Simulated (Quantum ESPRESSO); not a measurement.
# Band extrema and thermoelectric coefficients of BeS, part 2 of 5

Aim: where do the bands of BeS have their extrema, how heavy are electrons and holes, and what Seebeck coefficient follows?

Quantum ESPRESSO 7.5; DFT LDA, scalar-relativistic, plane waves, PseudoDojo norm-conserving pseudopotentials.

So far, gap on the ground-state mesh (eV): step 2 (a first look on a coarse mesh) 2.90.

The database entry behind the starting cell differs from later determinations by our own check (0.1 to 0.3 % short, probably kX units), so it need not match the best structure at ambient conditions.

## (3) Relaxing the structure

Band edges move by tens of meV for each per cent of volume, so cell and ions are relaxed before anything is read from the bands.

File relax.in:

```
&control
   calculation = 'vc-relax'
   prefix = 'x'
   outdir = './tmp'
   pseudo_dir = './pseudo'
   tprnfor = .true.
   tstress = .true.
   forc_conv_thr = 2.0d-05
   etot_conv_thr = 1.0d-07
   nstep = 40
/
&system
   ibrav = 0
   nat = 2
   ntyp = 2
   ecutwfc = 88.0
   occupations = 'fixed'
   nbnd = 7
/
&electrons
   conv_thr = 1.0d-11
   mixing_beta = 0.7
   electron_maxstep = 100
/
&ions
/
&cell
   press_conv_thr = 0.1
/
ATOMIC_SPECIES
 Be      9.0122  Be.upf
 S      32.0600  S.upf
CELL_PARAMETERS angstrom
     0.000000000    2.425000000    2.425000000
     2.425000000    0.000000000    2.425000000
     2.425000000    2.425000000    0.000000000
ATOMIC_POSITIONS crystal
 Be     0.000000000   0.000000000   0.000000000
 S      0.250000000   0.250000000   0.250000000
K_POINTS automatic
 8 8 8 0 0 0
```

The run is started by

```
OMP_NUM_THREADS=1 mpirun -n 4 pw.x -nk 4 -in relax.in > relax.out
```

Log:

```text
[banner, memory and clock lines left out]
Program PWSCF v.7.5

     Message from routine setup:
     using ibrav=0 with symmetry is DISCOURAGED, use correct ibrav instead

     G-vector sticks info

     bravais-lattice index     =            0
     lattice parameter (alat)  =       6.4808  a.u.
     unit-cell volume          =     192.4695 (a.u.)^3
     number of atoms/cell      =            2
     number of atomic types    =            2
     number of electrons       =        10.00
     number of Kohn-Sham states=            7
     kinetic-energy cutoff     =      88.0000  Ry
     charge density cutoff     =     352.0000  Ry
     scf convergence threshold =      1.0E-11
     mixing beta               =       0.7000
     number of iterations used =            8  plain     mixing
     energy convergence thresh.=      1.0E-07
     force convergence thresh. =      2.0E-05
     press convergence thresh. =      1.0E-01
     Exchange-correlation= SLA  PW   NOGX NOGC
                           (   1   4   0   0   0   0   0)
     nstep                     =           40

     celldm(1)=   6.480755  celldm(2)=   0.000000  celldm(3)=   0.000000
     celldm(4)=   0.000000  celldm(5)=   0.000000  celldm(6)=   0.000000

     crystal axes: (cart. coord. in units of alat)
               a(1) = (   0.000000   0.707107   0.707107 )
               a(2) = (   0.707107   0.000000   0.707107 )
               a(3) = (   0.707107   0.707107   0.000000 )

     reciprocal axes: (cart. coord. in units 2 pi/alat)
               b(1) = ( -0.707107  0.707107  0.707107 )
               b(2) = (  0.707107 -0.707107  0.707107 )
               b(3) = (  0.707107  0.707107 -0.707107 )

     PseudoPot. # 1 for Be read from file:
     ./pseudo/Be.upf
     Pseudo is Norm-conserving, Zval =  4.0
     Using radial grid of 1358 points,  4 beta functions with:
                l(1) =   0
                l(2) =   0
                l(3) =   1
                l(4) =   1

     PseudoPot. # 2 for S  read from file:
     ./pseudo/S.upf
     Pseudo is Norm-conserving + core correction, Zval =  6.0
     Using radial grid of 1132 points,  6 beta functions with:
                l(1) =   0
                l(2) =   0
                l(3) =   1
                l(4) =   1
                l(5) =   2
                l(6) =   2

     atomic species   valence    mass     pseudopotential
     Be                4.00     9.01220     Be( 1.00)
     S                 6.00    32.06000     S ( 1.00)

     24 Sym. Ops. (no inversion) found

   Cartesian axes

     site n.     atom                  positions (alat units)
         1        Be     tau(   1) = (   0.0000000   0.0000000   0.0000000  )
         2        S      tau(   2) = (   0.3535534   0.3535534   0.3535534  )

     number of k points=    29
                       cart. coord. in units 2pi/alat
        k(    1) = (   0.0000000   0.0000000   0.0000000), wk =   0.0039062
        k(    2) = (   0.0883883   0.0883883  -0.0883883), wk =   0.0312500
        k(    3) = (   0.1767767   0.1767767  -0.1767767), wk =   0.0312500
        k(    4) = (   0.2651650   0.2651650  -0.2651650), wk =   0.0312500
        k(    5) = (  -0.3535534  -0.3535534   0.3535534), wk =   0.0156250
        k(    6) = (   0.1767767   0.0000000   0.0000000), wk =   0.0234375
        k(    7) = (   0.2651650   0.0883883  -0.0883883), wk =   0.0937500
        k(    8) = (   0.3535534   0.1767767  -0.1767767), wk =   0.0937500
        k(    9) = (  -0.2651650  -0.4419417   0.4419417), wk =   0.0937500
        k(   10) = (  -0.1767767  -0.3535534   0.3535534), wk =   0.0937500
        k(   11) = (  -0.0883883  -0.2651650   0.2651650), wk =   0.0937500
        k(   12) = (   0.0000000  -0.1767767   0.1767767), wk =   0.0468750
        k(   13) = (   0.3535534   0.0000000   0.0000000), wk =   0.0234375
        k(   14) = (   0.4419417   0.0883883  -0.0883883), wk =   0.0937500
        k(   15) = (  -0.1767767  -0.5303301   0.5303301), wk =   0.0937500
        k(   16) = (  -0.0883883  -0.4419417   0.4419417), wk =   0.0937500
[...]
Dense  grid:    21595 G-vectors     FFT dimensions: (  40,  40,  40)

     Initial potential from superposition of free atoms

     starting charge       9.9998, renormalised to      10.0000
     Starting wfcs are    6 randomized atomic wfcs +    1 random wfcs

     per-process dynamical memory:    20.2 Mb

     Self-consistent Calculation

     iteration #  1     ecut=    88.00 Ry     beta= 0.70
     Davidson diagonalization with overlap
     ethr =  1.00E-02,  avg # of iterations =  5.6

     Threshold (ethr) on eigenvalues was too large:
     Diagonalizing with lowered threshold

     Davidson diagonalization with overlap
     ethr =  4.43E-04,  avg # of iterations =  2.9

     total energy              =     -49.93727731 Ry
     estimated scf accuracy    <       0.04557740 Ry

     iteration #  2     ecut=    88.00 Ry     beta= 0.70
     Davidson diagonalization with overlap
     ethr =  4.56E-04,  avg # of iterations =  2.0

     total energy              =     -49.94130008 Ry
     estimated scf accuracy    <       0.00238546 Ry

     iteration #  3     ecut=    88.00 Ry     beta= 0.70
     Davidson diagonalization with overlap
     ethr =  2.39E-05,  avg # of iterations =  4.5

     total energy              =     -49.94171787 Ry
     estimated scf accuracy    <       0.00017756 Ry

     iteration #  4     ecut=    88.00 Ry     beta= 0.70
     Davidson diagonalization with overlap
     ethr =  1.78E-06,  avg # of iterations =  4.6

     total energy              =     -49.94174264 Ry
     estimated scf accuracy    <       0.00000353 Ry

     iteration #  5     ecut=    88.00 Ry     beta= 0.70
     Davidson diagonalization with overlap
     ethr =  3.53E-08,  avg # of iterations =  2.7

     total energy              =     -49.94174349 Ry
     estimated scf accuracy    <       0.00000027 Ry

     iteration #  6     ecut=    88.00 Ry     beta= 0.70
     Davidson diagonalization with overlap
     ethr =  2.68E-09,  avg # of iterations =  2.2

     total energy              =     -49.94174357 Ry
     estimated scf accuracy    <       0.00000006 Ry

     iteration #  7     ecut=    88.00 Ry     beta= 0.70
     Davidson diagonalization with overlap
     ethr =  6.44E-10,  avg # of iterations =  2.0

     total energy              =     -49.94174358 Ry
     estimated scf accuracy    <          5.0E-10 Ry

     iteration #  8     ecut=    88.00 Ry     beta= 0.70
     Davidson diagonalization with overlap
     ethr =  4.96E-12,  avg # of iterations =  4.2

     total energy              =     -49.94174358 Ry
[...]
b(2) = (  0.715106 -0.715106  0.715106 )
               b(3) = (  0.715106  0.715106 -0.715106 )

     PseudoPot. # 1 for Be read from file:
     ./pseudo/Be.upf
     Pseudo is Norm-conserving, Zval =  4.0
     Using radial grid of 1358 points,  4 beta functions with:
                l(1) =   0
                l(2) =   0
                l(3) =   1
                l(4) =   1

     PseudoPot. # 2 for S  read from file:
     ./pseudo/S.upf
     Pseudo is Norm-conserving + core correction, Zval =  6.0
     Using radial grid of 1132 points,  6 beta functions with:
                l(1) =   0
                l(2) =   0
                l(3) =   1
                l(4) =   1
                l(5) =   2
                l(6) =   2

     atomic species   valence    mass     pseudopotential
     Be                4.00     9.01220     Be( 1.00)
     S                 6.00    32.06000     S ( 1.00)

     24 Sym. Ops. (no inversion) found

   Cartesian axes

     site n.     atom                  positions (alat units)
         1        Be     tau(   1) = (   0.0000000  -0.0000000  -0.0000000  )
         2        S      tau(   2) = (   0.3495987   0.3495987   0.3495987  )

     number of k points=    29
                       cart. coord. in units 2pi/alat
[...]
k(   22) = (   0.3575528   0.1787764   0.0000000), wk =   0.0937500
        k(   23) = (  -0.2681646  -0.4469410   0.6257175), wk =   0.1875000
        k(   24) = (  -0.1787764  -0.3575528   0.5363292), wk =   0.0937500
        k(   25) = (  -0.1787764  -0.5363292   0.7151057), wk =   0.0937500
        k(   26) = (  -0.0893882  -0.4469410   0.6257175), wk =   0.1875000
        k(   27) = (   0.0000000  -0.3575528   0.5363292), wk =   0.0937500
        k(   28) = (  -0.7151057   0.1787764   0.0000000), wk =   0.0468750
        k(   29) = (  -0.7151057   0.3575528   0.0000000), wk =   0.0234375

     Dense  grid:    20827 G-vectors     FFT dimensions: (  40,  40,  40)

     Initial potential from superposition of free atoms

     starting charge       9.9998, renormalised to      10.0000
     Starting wfcs are    6 randomized atomic wfcs +    1 random wfcs

     per-process dynamical memory:    20.1 Mb

     Self-consistent Calculation

[...]
c_bands:  1 eigenvalues not converged
     c_bands:  2 eigenvalues not converged
     c_bands:  1 eigenvalues not converged
     c_bands:  1 eigenvalues not converged
[...]
total energy              =     -49.94244157 Ry
[...]
iteration #  4     ecut=    88.00 Ry     beta= 0.70
     Davidson diagonalization with overlap
     ethr =  1.20E-06,  avg # of iterations =  3.8

     total energy              =     -49.94246201 Ry
     estimated scf accuracy    <       0.00000382 Ry

     iteration #  5     ecut=    88.00 Ry     beta= 0.70
     Davidson diagonalization with overlap
     ethr =  3.82E-08,  avg # of iterations =  2.4

     total energy              =     -49.94246270 Ry
     estimated scf accuracy    <       0.00000012 Ry

     iteration #  6     ecut=    88.00 Ry     beta= 0.70
     Davidson diagonalization with overlap
     ethr =  1.25E-09,  avg # of iterations =  3.0

     total energy              =     -49.94246277 Ry
     estimated scf accuracy    <       0.00000002 Ry

     iteration #  7     ecut=    88.00 Ry     beta= 0.70
     Davidson diagonalization with overlap
     ethr =  1.75E-10,  avg # of iterations =  2.0

     total energy              =     -49.94246277 Ry
     estimated scf accuracy    <          6.7E-10 Ry

     iteration #  8     ecut=    88.00 Ry     beta= 0.70
     Davidson diagonalization with overlap
     ethr =  6.69E-12,  avg # of iterations =  2.8

     total energy              =     -49.94246277 Ry
     estimated scf accuracy    <          7.4E-12 Ry

     iteration #  9     ecut=    88.00 Ry     beta= 0.70
     Davidson diagonalization with overlap
     ethr =  1.00E-13,  avg # of iterations =  3.4

     total energy              =     -49.94246277 Ry
     estimated scf accuracy    <          1.4E-12 Ry

     iteration # 10     ecut=    88.00 Ry     beta= 0.70
     Davidson diagonalization with overlap
     ethr =  1.00E-13,  avg # of iterations =  1.9

     total energy              =     -49.94246277 Ry
     estimated scf accuracy    <          1.7E-12 Ry

     iteration # 11     ecut=    88.00 Ry     beta= 0.70
     Davidson diagonalization with overlap
     ethr =  1.00E-13,  avg # of iterations =  1.0

     End of self-consistent calculation

          k = 0.0000 0.0000 0.0000 (  2637 PWs)   bands (ev):

[...]
k = 0.0894 0.0894-0.0894 (  2634 PWs)   bands (ev):

[...]
k = 0.1788 0.1788-0.1788 (  2596 PWs)   bands (ev):

[...]
k = 0.2682 0.2682-0.2682 (  2590 PWs)   bands (ev):

[...]
k = 0.1788 0.0000-0.0000 (  2633 PWs)   bands (ev):

[...]
k = 0.2682 0.0894-0.0894 (  2604 PWs)   bands (ev):

[...]
k = 0.3576 0.1788-0.1788 (  2576 PWs)   bands (ev):

[...]
k = 0.3576 0.0000-0.0000 (  2610 PWs)   bands (ev):

[...]
k = 0.4469 0.0894-0.0894 (  2590 PWs)   bands (ev):

[...]
k =-0.0000-0.3576 0.3576 (  2582 PWs)   bands (ev):

[...]
k = 0.5363-0.0000 0.0000 (  2594 PWs)   bands (ev):

[...]
k =-0.0894-0.6257 0.6257 (  2591 PWs)   bands (ev):

[...]
k =-0.0000-0.5363 0.5363 (  2586 PWs)   bands (ev):

[...]
k =-0.7151-0.0000 0.0000 (  2586 PWs)   bands (ev):

[...]
k = 0.3576 0.1788 0.0000 (  2601 PWs)   bands (ev):

   -91.5170  -7.0141   2.0796   3.4866   4.5702  11.1262  12.9382

          k =-0.2682-0.4469 0.6257 (  2598 PWs)   bands (ev):

   -91.5170  -6.4268   0.8494   2.9424   4.0664  11.5978  12.4685

          k =-0.1788-0.3576 0.5363 (  2600 PWs)   bands (ev):

   -91.5170  -6.1267   0.2555   2.8534   3.8030  11.6567  12.2896

          k =-0.1788-0.5363 0.7151 (  2596 PWs)   bands (ev):

   -91.5170  -6.2170   1.1404   2.7213   3.1935  10.2956  11.9031

          k =-0.0894-0.4469 0.6257 (  2592 PWs)   bands (ev):

   -91.5170  -5.8992   0.9019   1.9292   2.9964  10.9373  13.2253

          k = 0.0000-0.3576 0.5363 (  2597 PWs)   bands (ev):

   -91.5170  -6.0032   0.9555   1.7790   3.4140  11.5463  13.2364

          k =-0.7151 0.1788 0.0000 (  2590 PWs)   bands (ev):

   -91.5170  -5.8122   0.7998   2.4607   2.5387   9.8879  11.5792

          k =-0.7151 0.3576 0.0000 (  2580 PWs)   bands (ev):

   -91.5170  -5.7795   1.3880   1.6482   2.1856  12.0847  13.6316

     highest occupied, lowest unoccupied level (ev):     5.7563    8.5869

!    total energy              =     -49.94246277 Ry
     estimated scf accuracy    <          1.2E-14 Ry

     The total energy is the sum of the following terms:
     one-electron contribution =     -15.75384942 Ry
     hartree contribution      =       7.43164390 Ry
     xc contribution           =     -11.06565834 Ry
     ewald contribution        =     -30.55459892 Ry

     convergence has been achieved in  11 iterations

     Forces acting on atoms (cartesian axes, Ry/au):

     atom    1 type  1   force =     0.00000000   -0.00000000    0.00000000
     atom    2 type  2   force =     0.00000000    0.00000000   -0.00000000

     Total force =     0.000000     Total SCF correction =     0.000000

     Computing stress (Cartesian axis) and pressure

          total   stress  (Ry/bohr**3)                   (kbar)     P=       -0.08
  -0.00000058   0.00000000   0.00000000           -0.08        0.00        0.00
   0.00000000  -0.00000058   0.00000000            0.00       -0.08        0.00
   0.00000000   0.00000000  -0.00000058            0.00        0.00       -0.08

     XML data file, charge density, pseudopotentials, collected wavefunctions
```

Wall time 13 s (4 MPI ranks of Arm Neoverse V2, shared host); peak memory 0.08 GiB.

The steps of the relaxation:

| step | energy less that of the first step (eV) | largest force (eV/Å) | volume (Å³) |
| --- | --- | --- | --- |
| 1 | 0.0000 | 0.0000 | 28.52 |
| 2 | -0.0073 | 0.0000 | 28.05 |
| 3 | -0.0098 | 0.0000 | 27.55 |
| 4 | -0.0098 | 0.0000 | 27.57 |
| 5 | -0.0098 | 0.0000 | 27.57 |
| 6 | -0.0098 | 0.0000 | 27.57 |

| conventional cell, symmetrised | before | after | change |
| --- | --- | --- | --- |
| a (Å) | 4.850 | 4.796 | -1.1 % |
| b (Å) | 4.850 | 4.796 | -1.1 % |
| c (Å) | 4.850 | 4.796 | -1.1 % |
| volume (Å³/atom) | 14.26 | 13.79 | -3.3 % |

Final coordinates:

```xyz
2
Lattice="0.0000 2.3979 2.3979 2.3979 0.0000 2.3979 2.3979 2.3979 0.0000" Properties=species:S:1:pos:R:3 pbc="T T T"
Be    0.0000    0.0000    0.0000
S     1.1989    1.1989    1.1989
```

This step gave:

```
free energy                  : -679.5018 eV
energy per atom              : -339.7509 eV
volume per atom              : 13.79 Å³
pressure                     : -0.008 GPa
gap on the ground-state mesh : 2.831 eV
```

The cell shrank by 3.3 % in volume.

(Continued in part 3 of 5.)

[Launcher and loader lines and one remark on files are left out of these logs.]

[Logs are printed without paths, hosts, clocks, repeated set-up lines and the standing remarks that a program may print on its own settings, such as how far it seeks lower states.]

[Hosts, paths, dates, database ids (printed as entryN), source tags and the programs' standing remarks are cut or masked in the printed files.]
